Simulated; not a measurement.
# InP (F-43m): modes against biaxial strain in the (001) plane

Aim: how do the optical modes of InP (F-43m) shift and split under this strain?

Calculated with an electronic-structure code; DFT r2SCAN, scalar-relativistic, plane waves, PAW; PAW set soft_1.

The database entry behind the starting cell differs from later determinations by our own check (0.1 to 0.3 % short, probably kX units), so it need not match the best structure at ambient conditions.

## Step 1: Set-up

The structure is cubic, space group F-43m (No. 216). Conventional cell: a = 5.861 Å, b = 5.861 Å, c = 5.861 Å, α = 90.00°, β = 90.00°, γ = 90.00°. Nearest to P lie 4 In at 2.54 Å. Nearest to In lie 4 P at 2.54 Å. Farther neighbours are not listed.

## Step 2: Relaxation

The cell and atoms are relaxed, since residual forces and stress would shift the frequencies.

input.yaml reads:

```yaml
crystal:
  lattice:
    - [0.0, 2.9305, 2.9305]
    - [2.9305, 0.0, 2.9305]
    - [2.9305, 2.9305, 0.0]
  atoms:
    - { symbol: P, position: [0.75, 0.75, 0.75] }
    - { symbol: In, position: [0.0, 0.0, 0.0] }
kpoints:
  mp_grid: { grid: [8, 8, 8] }
hamiltonian:
  xc: r2scan
  pseudopotentials: { kind: paw, paw: { folder: soft_1 } }
scf:
  occupations: { method: gaussian, width: 0.02 }
output:
  forces: true
  stress: true
  eigenvalues: true
relax:
  adjacent_minimum: "off"
  f_tol: 0.005
  max_steps: 80
  cell: { stress_tol: 0.05 }
```

Launch:

```
$ dft run input.yaml --threads 4 --pin off --max-ram 10240MiB --backend cpu --events-out ev --progress --plain --runs-dir out
```

Numbers of over 12 decimals in the logs are rounded to 6 here.

Output:

```text
Engine: dft, aarch64-unknown-linux-gnu
Pseudopotentials: kind: paw
Pseudopotential: P, paw, valence charge 5, recommended cutoff 500 eV (meta_gga), soft_1/P.paw
Pseudopotential: In, paw, valence charge 13, recommended cutoff 500 eV (meta_gga), soft_1/In.paw
Functional definition: r2SCAN
  parameter k0 = 0.174
  parameter k1 = 0.065
  parameter a1 = 4.9479
  exchange = r2scan_x(k0 = k0, k1 = k1, a1 = a1)
  correlation = r2scan_c
Crystal: 2 atoms, lattice volume = 50.333 Å³
Basis set: ecut = 500 eV, 1243 PW (Γ), exchange–correlation on 128×128×128 points (64 copies of the dense FFT grid, shifted against one another)
Bands: 13, of which v1, the nominal top of the filled ones, is band 9 counted from 1 (8 counted from 0)
Symmetry: 24 space group operations
Space group: F-43m (ITA 216), of the structure as read, at distance tolerance 3.7e-5 Å
k-points: 29 of 512 (time reversal used)
Non-local potential: P, projectors of the file, l = 0: 2, l = 1: 2, l = 2: 1
Non-local potential: In, projectors of the file, l = 0: 2, l = 1: 2, l = 2: 2, l = 3: 1
PAW form: soft (Blöchl's): semilocal exchange-correlation on the pseudo side does not see the compensation charge
PAW frozen core: P, regenerated for the run's functional (the file was generated under x = pbe(κ = 0.804, μ = 0.219515), c = pbe(β = 0.066725))
PAW frozen core: In, regenerated for the run's functional (the file was generated under x = pbe(κ = 0.804, μ = 0.219515), c = pbe(β = 0.066725))
PAW one-centre angular grid: P, 302 points (default); XC on 160 Gauss nodes
PAW one-centre angular grid: In, 590 points (default); XC on 160 Gauss nodes
Initial density: superposition of atomic densities (chi_scale 0.1, normalization cell, long waves kept (reshape's long-wave potential 0.00 eV rms))
Initial wavefunctions: pseudopotential atomic-orbital guess
Functional: x = r2scan, c = r2scan; τ floored in thin density (d = 2e-4 eV/Å³)
SCF iter   1: F=—  HF=-6371.881042 eV  |F-HF|=—  |Δ(HF+E_count)|=         —  Δρ=3.59e-2  dr2=8.11e-1  dr2_τ=2.42e-2  ethr=3.10e-3  ⟨swp⟩=6.7  Hψ=2667  notcnv=0
preconditioner: auto → none  [insulator: Δε(μ)=1.272 eV  Ē_g=15.330 eV  σ=0.020 eV  W_gap=1.00  n_scr=14 (ndim 8)  ℏωp=22.2 eV  f_vac=0.000  D(μ)=0.00/eV (n_scr^D=0)  ε∞_Penn≈3.1]
SCF iter   2: F=—  HF=-6371.777571 eV  |F-HF|=—  |Δ(HF+E_count)|=   1.03e-1  Δρ=1.67e-2  dr2=8.54e-2  dr2_τ=1.92e-3  ethr=3.10e-3  ⟨swp⟩=3.2  Hψ=863  notcnv=0
SCF iter   3: F=—  HF=-6371.793009 eV  |F-HF|=—  |Δ(HF+E_count)|=   1.54e-2  Δρ=5.91e-3  dr2=1.31e-2  dr2_τ=5.26e-4  ethr=4.74e-4  ⟨swp⟩=2.9  Hψ=633  notcnv=0
SCF iter   4: F=—  HF=-6371.794336 eV  |F-HF|=—  |Δ(HF+E_count)|=   1.33e-3  Δρ=9.04e-4  dr2=3.40e-4  dr2_τ=1.11e-5  ethr=7.29e-5  ⟨swp⟩=3.6  Hψ=773  notcnv=0
SCF iter   5: F=—  HF=-6371.794238 eV  |F-HF|=—  |Δ(HF+E_count)|=   9.73e-5  Δρ=1.72e-4  dr2=5.88e-6  dr2_τ=3.98e-7  ethr=1.89e-6  ⟨swp⟩=2.0  Hψ=646  notcnv=0
SCF iter   6: F=—  HF=-6371.794236 eV  |F-HF|=—  |Δ(HF+E_count)|=   2.36e-6  Δρ=2.36e-5  dr2=3.85e-7  dr2_τ=4.96e-9  ethr=3.27e-8  ⟨swp⟩=3.0  Hψ=660  notcnv=0
SCF iter   7: F=-6371.794236 eV  HF=-6371.794236 eV  |F-HF|=2.50e-9  |Δ(HF+E_count)|=   6.00e-8  Δρ=3.73e-6  dr2=7.60e-9  dr2_τ=9.88e-11  ethr=5.56e-10  ⟨swp⟩=7.2  Hψ=2049  notcnv=0
SCF 1 converged in 7 iterations: F = -6371.794236 eV  dr2 = 7.60e-9
  greatest PAW one-centre occupation: 0.981 electrons in one spin orbital (limit 2), on the In atom at site 1 (counted from 0), in its partial waves of l = 2
relax step   1: F+E_penalty+E_count = -6371.79423601 eV  Δ(F+E_penalty+E_count) = +0.000e0 eV  max|allowed force component| = 2.498e-16 eV/Å  Δτ_max = 0.0000 Å  P = +1.707 GPa  Ω = 50.333 Å³  (7 SCF iters, dr2 threshold 1.00e-7 eV, accepted)
Crystal: 2 atoms, lattice volume = 51.790 Å³
Basis set: ecut = 500 eV, 1363 PW (Γ), exchange–correlation on 128×128×128 points (64 copies of the dense FFT grid, shifted against one another)
Initial density: handed on by an earlier stage of this run
Initial wavefunctions: those handed on with the density
iter 1 solved again at ethr=3.61e-6 eV; its pass at ethr=3.10e-3 eV (dr2=6.50e-4 eV) is discarded
SCF iter   1: F=—  HF=-6371.788173 eV  |F-HF|=—  |Δ(HF+E_count)|=         —  Δρ=8.33e-4  dr2=6.14e-4  dr2_τ=3.48e-3  ethr=3.61e-6  ⟨swp⟩=2.0  Hψ=3016  notcnv=0
preconditioner: auto → none  [insulator: Δε(μ)=1.026 eV  Ē_g=15.342 eV  σ=0.020 eV  W_gap=1.00  n_scr=14 (ndim 8)  ℏωp=21.9 eV  f_vac=0.021  D(μ)=0.00/eV (n_scr^D=0)  ε∞_Penn≈3.0]
SCF iter   2: F=—  HF=-6371.800257 eV  |F-HF|=—  |Δ(HF+E_count)|=   1.21e-2  Δρ=7.68e-4  dr2=5.02e-4  dr2_τ=5.77e-6  ethr=3.41e-6  ⟨swp⟩=2.5  Hψ=789  notcnv=0
SCF iter   3: F=—  HF=-6371.800216 eV  |F-HF|=—  |Δ(HF+E_count)|=   4.06e-5  Δρ=3.79e-4  dr2=1.23e-4  dr2_τ=3.18e-6  ethr=2.79e-6  ⟨swp⟩=2.0  Hψ=587  notcnv=0
SCF iter   4: F=—  HF=-6371.800178 eV  |F-HF|=—  |Δ(HF+E_count)|=   3.84e-5  Δρ=7.42e-5  dr2=1.92e-6  dr2_τ=1.57e-7  ethr=6.86e-7  ⟨swp⟩=2.0  Hψ=478  notcnv=0
SCF iter   5: F=—  HF=-6371.800179 eV  |F-HF|=—  |Δ(HF+E_count)|=   7.39e-7  Δρ=2.48e-5  dr2=3.78e-7  dr2_τ=7.18e-9  ethr=1.07e-8  ⟨swp⟩=2.0  Hψ=612  notcnv=0
SCF iter   6: F=-6371.800179 eV  HF=-6371.800179 eV  |F-HF|=1.15e-8  |Δ(HF+E_count)|=   7.45e-8  Δρ=5.79e-6  dr2=2.24e-8  dr2_τ=4.26e-10  ethr=1.11e-9  ⟨swp⟩=7.4  Hψ=2044  notcnv=0
SCF 2 converged in 6 iterations: F = -6371.800179 eV  dr2 = 2.24e-8
relax step   2: F+E_penalty+E_count = -6371.80017873 eV  Δ(F+E_penalty+E_count) = -5.943e-3 eV  max|allowed force component| = 5.089e-17 eV/Å  Δτ_max = 0.0000 Å  P = -0.330 GPa  Ω = 51.790 Å³  energy of the carried Pulay correction = -7.644e-5 eV  (6 SCF iters, dr2 threshold 2.00e-7 eV, accepted)
Crystal: 2 atoms, lattice volume = 51.549 Å³
iter 1 solved again at ethr=9.72e-8 eV; its pass at ethr=3.10e-3 eV (dr2=1.75e-5 eV) is discarded
SCF iter   1: F=—  HF=-6371.800126 eV  |F-HF|=—  |Δ(HF+E_count)|=         —  Δρ=1.35e-4  dr2=1.63e-5  dr2_τ=9.12e-5  ethr=9.72e-8  ⟨swp⟩=3.1  Hψ=2902  notcnv=0
preconditioner: auto → none  [insulator: Δε(μ)=1.016 eV  Ē_g=15.368 eV  σ=0.020 eV  W_gap=1.00  n_scr=14 (ndim 8)  ℏωp=21.9 eV  f_vac=0.014  D(μ)=0.00/eV (n_scr^D=0)  ε∞_Penn≈3.0]
SCF iter   2: F=—  HF=-6371.800453 eV  |F-HF|=—  |Δ(HF+E_count)|=   3.27e-4  Δρ=1.24e-4  dr2=1.25e-5  dr2_τ=1.33e-7  ethr=9.04e-8  ⟨swp⟩=2.0  Hψ=672  notcnv=0
SCF iter   3: F=—  HF=-6371.800452 eV  |F-HF|=—  |Δ(HF+E_count)|=   1.18e-6  Δρ=5.33e-5  dr2=2.04e-6  dr2_τ=5.85e-8  ethr=6.96e-8  ⟨swp⟩=2.0  Hψ=489  notcnv=0
SCF iter   4: F=-6371.800451 eV  HF=-6371.800451 eV  |F-HF|=1.22e-8  |Δ(HF+E_count)|=   4.86e-7  Δρ=1.18e-5  dr2=5.73e-8  dr2_τ=2.50e-9  ethr=1.11e-9  ⟨swp⟩=5.0  Hψ=2127  notcnv=0
SCF 3 converged in 4 iterations: F = -6371.800451 eV  dr2 = 5.73e-8
relax step   3: F+E_penalty+E_count = -6371.80045142 eV  Δ(F+E_penalty+E_count) = -2.727e-4 eV  max|allowed force component| = 5.551e-17 eV/Å  Δτ_max = 0.0000 Å  P = -0.013 GPa  Ω = 51.549 Å³  energy of the carried Pulay correction = -6.391e-5 eV  (4 SCF iters, dr2 threshold 2.00e-7 eV, accepted)
Initial wavefunctions: pseudopotential atomic-orbital guess (no wavefunctions were taken with the density)
iter 1 solved again at ethr=1.19e-6 eV; its pass at ethr=3.10e-3 eV (dr2=2.14e-4 eV) is discarded
SCF iter   1: F=—  HF=-6371.799626 eV  |F-HF|=—  |Δ(HF+E_count)|=         —  Δρ=3.65e-4  dr2=1.28e-6  dr2_τ=4.54e-8  ethr=1.19e-6  ⟨swp⟩=3.5  Hψ=3767  notcnv=0
preconditioner: auto → none  [insulator: Δε(μ)=1.021 eV  Ē_g=15.367 eV  σ=0.020 eV  W_gap=1.00  n_scr=14 (ndim 8)  ℏωp=21.9 eV  f_vac=0.015  D(μ)=0.00/eV (n_scr^D=0)  ε∞_Penn≈3.0]
SCF iter   2: F=—  HF=-6371.800379 eV  |F-HF|=—  |Δ(HF+E_count)|=   7.53e-4  Δρ=1.82e-4  dr2=3.07e-7  dr2_τ=4.18e-6  ethr=7.13e-9  ⟨swp⟩=2.1  Hψ=578  notcnv=0
SCF iter   3: F=—  HF=-6371.800514 eV  |F-HF|=—  |Δ(HF+E_count)|=   1.35e-4  Δρ=1.28e-5  dr2=1.39e-8  dr2_τ=1.96e-8  ethr=1.71e-9  ⟨swp⟩=2.0  Hψ=501  notcnv=0
SCF iter   4: F=—  HF=-6371.800515 eV  |F-HF|=—  |Δ(HF+E_count)|=   6.97e-7  Δρ=1.06e-6  dr2=3.74e-10  dr2_τ=4.77e-11  ethr=7.71e-11  ⟨swp⟩=2.3  Hψ=524  notcnv=0
SCF iter   5: F=—  HF=-6371.800515 eV  |F-HF|=—  |Δ(HF+E_count)|=  1.33e-10  Δρ=4.79e-7  dr2=8.88e-11  dr2_τ=3.04e-12  ethr=2.08e-12  ⟨swp⟩=2.4  Hψ=652  notcnv=0
SCF iter   6: F=-6371.800515 eV  HF=-6371.800515 eV  |F-HF|=7.28e-12  |Δ(HF+E_count)|=  4.15e-10  Δρ=9.40e-8  dr2=6.72e-12  dr2_τ=5.37e-13  ethr=1.00e-12  ⟨swp⟩=6.0  Hψ=2060  notcnv=0
SCF 4 converged in 6 iterations: F = -6371.800515 eV  dr2 = 6.72e-12
relax step   4: F+E_penalty+E_count = -6371.80051501 eV  Δ(F+E_penalty+E_count) = -6.359e-5 eV  max|allowed force component| = 5.089e-17 eV/Å  Δτ_max = 0.0000 Å  P = -0.013 GPa  Ω = 51.549 Å³  stress off target by 1.28e-2 GPa  SCF on the basis re-selected at this cell (its energy is not comparable with the rows above)  (6 SCF iters)
basis re-selected at this cell: Δ(F+E_penalty+E_count) = -6.359e-5 eV, ΔP = +0.001 GPa vs the last step (what re-selecting the basis moved, of the pressure what is left beyond the Pulay correction that the steps carried, after the strain that the cell walked since its last selection, with what the two solves' SCF thresholds leave and, on support functions, any second-order correction that the steps lacked; it is no m [...]
SCF converged after 6 iterations
Free energy (F): -6371.800515 eV
Harris-Foulkes:  -6371.800515 eV  (|F-HF|=7.28e-12)
Internal energy: -6371.800515 eV  (E = F + TS)
E sigma→0 (E₀):  -6371.800515 eV
Fermi energy:    7.062772 eV
--- Per-component energies (eV) ---
  E_band       = -65.346806
  E_kinetic    = 286.778753
  E_local      = -1346.546688  (includes V_loc(G=0)·N_el)
  E_nonlocal   = 359.180871
  E_hartree    = 540.818706
  E_xc         = -199.140827
  E_vxc        = -159.173699  (∫ρ·V_xc dr)
  E_paw        = -4802.727282  (= ΣΔE_a)
  E_vpaw       = -296.578145  (= ΣTr[D̂ρ^β])
  E_aug_tail   = -0.000077  (compensation charges beyond the density's cutoff)
  E_vtau       = 9.354690  (kinetic-family band-sum trace: ∫τ·v_τ [+ j·A + Jᵃ·Aᵃ] dr)
  E_ewald      = -1211.038679
  E_core_change = 0.874707  (= ΣΔE_core)
  E_smearing   = -0.000000  (= −TS)
  E_closure    = -0.000000  (closes the sum)
  Σ components = -6371.800515   (vs F -6371.800515, Δ=0.00e0)
--- Forces (eV/Å), atoms counted from 1 ---
  atom   1  P      0.00000000    -0.00000000    -0.00000000
  atom   2  In    -0.00000000     0.00000000     0.00000000
  max |Σ_I F_I| component: 3.01e-17 eV/Å
--- Stress (GPa, compression-positive) ---
       -0.012780       0.000000      -0.000000
       -0.000000      -0.012780       0.000000
       -0.000000       0.000000      -0.012780
  P = ⅓ Tr σ = -0.0128 GPa (-0.128 kbar)
--- Band table (eV; the first three rows and the last of 29) ---
  k-point 0: bands = [... 5 lower, -5.2819, 6.5518, 6.5518, 6.5518, 7.5733, 10.9764, 10.9764, 10.9764]
  k-point 1: bands = [... 5 lower, -5.1010, 5.0538, 6.3678, 6.3678, 8.4841, 11.1249, 11.2559, 11.2559]
  k-point 2: bands = [... 5 lower, -4.5980, 3.1129, 5.9968, 5.9968, 8.6474, 11.6828, 11.6828, 12.2281]
  k-point 28: bands = [... 5 lower, -2.8367, 0.9385, 3.5919, 3.6569, 11.1214, 11.2354, 12.5232, 13.1252]
--- Relaxed structure (3 steps of the walk, 3 accepted, 1 SCFs on fresh bases) ---
  F+E_penalty+E_count = -6371.80051501 eV   max|allowed force component| = 5.089e-17 eV/Å   (the final SCF, on the basis selected at the relaxed cell)
  cell:  # Å, volume = 51.5486 Å³
    - [0, 2.953899, 2.953899]
    - [2.953899, 0, 2.953899]
    - [2.953899, 2.953899, 0]
  atoms:
    - { symbol: P, position: [0.75, 0.75, 0.75] }
    - { symbol: In, position: [0, 0, 0] }
```

It took 11 s on 4 threads of Arm Neoverse N1, shared host; peak memory 0.48 GiB; 41 s of CPU time.

The steps of the relaxation:

| step | energy less that of the first step (eV) | largest force component (eV/Å) | pressure (GPa) | volume (Å³) |
| --- | --- | --- | --- | --- |
| 1 | 0.0000 | 0.0000 | 1.71 | 50.33 |
| 2 | -0.0059 | 0.0000 | -0.33 | 51.79 |
| 3 | -0.0062 | 0.0000 | -0.01 | 51.55 |
| 4* | -0.0063 | 0.0000 | -0.01 | 51.55 |

Relaxation steps marked * repeat the geometry before them on a plane-wave basis chosen anew for their cell, so energy and pressure can jump there.

The run keeps the 24 symmetry operations that it works with, so distortions that break them were not tested.

| conventional cell, symmetrised | before | after | change |
| --- | --- | --- | --- |
| a (Å) | 5.861 | 5.908 | +0.8 % |
| b (Å) | 5.861 | 5.908 | +0.8 % |
| c (Å) | 5.861 | 5.908 | +0.8 % |
| volume (Å³/atom) | 25.17 | 25.77 | +2.4 % |

Final coordinates:

```
P In
1.0
     0.00000    2.95390    2.95390
     2.95390    0.00000    2.95390
     2.95390    2.95390    0.00000
P In
1 1
Direct
  0.75000 0.75000 0.75000
  0.00000 0.00000 0.00000
```

Numbers from this step:

```yaml
pressure: -0.01278 GPa
gap_on_the_k_mesh: 1.022 eV
volume_per_atom: 25.77 Å³
```

In this step the volume went from 25.17 to 25.77 Å³/atom.

## Step 3: Tight relaxation

A first tight relaxation and response on 8×8×8 k points, not shown, drew a warning on the mesh, so the tight relaxation is repeated on 12×12×12 points.

input.yaml, the sections that differ from step 2:

```yaml
crystal:
  lattice:
    - [0.0, 2.9536702815, 2.9536702815]
    - [2.9536702815, 0.0, 2.9536702815]
    - [2.9536702815, 2.9536702815, 0.0]
  atoms:
    - { symbol: P, position: [0.75, 0.75, 0.75] }
    - { symbol: In, position: [0.0, 0.0, 0.0] }
kpoints:
  mp_grid: { grid: [12, 12, 12] }
scf:
  occupations: { method: fixed }
relax:
  adjacent_minimum: "off"
  f_tol: 0.001
  max_steps: 60
  cell: { stress_tol: 0.01 }
# hamiltonian, output: as in step 2
```

Output:

```text
[...]
Crystal: 2 atoms, lattice volume = 51.537 Å³
Basis set: ecut = 500 eV, 1363 PW (Γ), exchange–correlation on 128×128×128 points (64 copies of the dense FFT grid, shifted against one another)
Bands: 13, of which v1, the nominal top of the filled ones, is band 9 counted from 1 (8 counted from 0)
Symmetry: 24 space group operations
[...]
k-point 71: bands = [... 5 lower, -2.8355, 0.9399, 3.5931, 3.6580, 11.1239, 11.2385, 12.5263, 13.1277]
--- Relaxed structure (1 steps of the walk, 1 accepted, 1 SCFs on fresh bases) ---
[...]
cell:  # Å, volume = 51.5366 Å³
    - [0.0, 2.9536702815, 2.9536702815]
    - [2.9536702815, 0.0, 2.9536702815]
    - [2.9536702815, 2.9536702815, 0.0]
  atoms:
    - { symbol: P, position: [0.75, 0.75, 0.75] }
    - { symbol: In, position: [0.0, 0.0, 0.0] }
[key lines of the parts left out:]
SCF converged after 5 iterations
Free energy (F): -6371.802061 eV
Fermi energy:    6.553567 eV
P = ⅓ Tr σ = 0.0099 GPa (0.099 kbar)
```

The job ended after 13 s (4 threads; peak memory 0.54 GiB; 49 s of CPU time).

Little changed from the start: no atom moved by 0.005 Å and no cell edge by 0.1 %.

This step gave:

- pressure: 0.009859 GPa
- gap on the k-mesh: 1.023 eV

The forces vanish by symmetry and the pressure is 0.010 GPa, within the tolerances set. The cell now holds 25.77 Å³/atom.

[end of part 1 of 3]

[Logs are printed without paths, hosts, clocks, repeated set-up lines and the standing remarks that a program may print on its own settings, such as how far it seeks lower states.]

[Hosts, paths, dates, database ids (printed as entryN), source tags and the programs' standing remarks are cut or masked in the printed files.]
